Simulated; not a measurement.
Rows from a G0W0 calculation on HfSiO4 (Hafnon) (G0W0 on PBE, plane waves, PAW; PAW set soft_1; 2×2×2 mesh, 328 empty bands, screening to 108 eV, PAW set soft_1 files), in eV. Spin-orbit coupling is left out.

```tsv
row	Σx	Σc	Vxc	Z
A	-26.44	4.94	-20.52	0.77
B	-26.70	4.86	-20.95	0.78
C	-12.16	-4.77	-18.18	0.81
D	-26.30	4.85	-20.47	0.78
E	-11.86	-5.07	-18.16	0.81
F	-10.91	-4.73	-16.75	0.82
```

Q: Which rows are filled states and which are empty ones, and how can one tell?

Filled: A, B and D. Empty: C, E and F. The sign of Σc tells: for a filled state bare exchange, which holds its interaction with itself, lies below Vxc (Σx − Vxc is -5.7 eV or lower here) and screening gives part back as a positive Σc. For an empty state Σx lies above Vxc (+5.8 eV or more) and the Coulomb hole leaves Σc negative.

Measured cost of this study's runs, whether or not they are used above (HfSiO4, 12 atoms), all on 1 × NVIDIA H100 80GB HBM3 (shared by up to 3 runs) with 4 threads of AMD EPYC 7R13 (Zen 3), shared host:

| run | level | k-mesh | cutoff | empty bands | screening cutoff | frequencies | runs | wall time |
| --- | --- | --- | --- | --- | --- | --- | --- | --- |
| SCF and bands | PBE | 6×6×6 | 420 eV | – | – | – | 1 | 8.8 s |
| G0W0 | PBE | 2×2×2 to 4×4×4 | 420 eV to 1240 eV | 116 to 706 | 54 eV to 180 eV | contour deformation; plasmon pole | 7 | 10 to 50 s each |
| SCF and bands | HSE06 | 4×4×4 | 420 eV | – | – | – | 1 | 31 s |
| SCF and bands | r2SCAN | 6×6×6 | 500 eV | – | – | – | 1 | 7.1 s |
| SCF and bands | PBE, spin-orbit | 6×6×6 | 420 eV | – | – | – | 1 | 16 s |
| G0W0 | HSE06 | 4×4×4 | 420 eV | 328 | 108 eV | contour deformation | 1 | 55 s |
| SCF and optical response | PBE | 6×6×6 | 420 eV | – | – | – | 1 | 29 s |
| dielectric response | PBE | 6×6×6 | 420 eV | – | – | – | 1 | 51 s |
| G0W0 | r2SCANh | 4×4×4 | 500 eV | 292 | 100 eV | contour deformation | 1 | 64 s |
| G0W0 (altered settings) | PBE | 1×1×1 | 420 eV | 135 | 60 eV | contour deformation | 1 | 9.1 s |
| SCF and bands | PBE0 | 4×4×4 | 420 eV | – | – | – | 1 | 45 s |
| SCF and bands | LDA | 6×6×6 | 420 eV | – | – | – | 1 | 8.6 s |
| G0W0 | PBE0 | 4×4×4 | 420 eV | 328 | 108 eV | contour deformation | 1 | 69 s |
| SCF and bands | dielectric-dependent PBE0 | 4×4×4 | 420 eV | – | – | – | 1 | 70 s |

[Paths, hosts, dates, memory and timing lines, banners, echoed tables and standing remarks are left out of the program output.]

[Logs are printed without paths, hosts, clocks, repeated set-up lines and the standing remarks that a program may print on its own settings, such as how far it seeks lower states.]

[Runs of the session that timed out or met a known fault of the program may be left out.]

[Cells called generated may have been cut or substituted from an entry of the Crystallography Open Database or the Materials Project.]

[Hosts, paths, dates, database ids (printed as entryN), source tags and the programs' standing remarks are cut or masked in the printed files.]
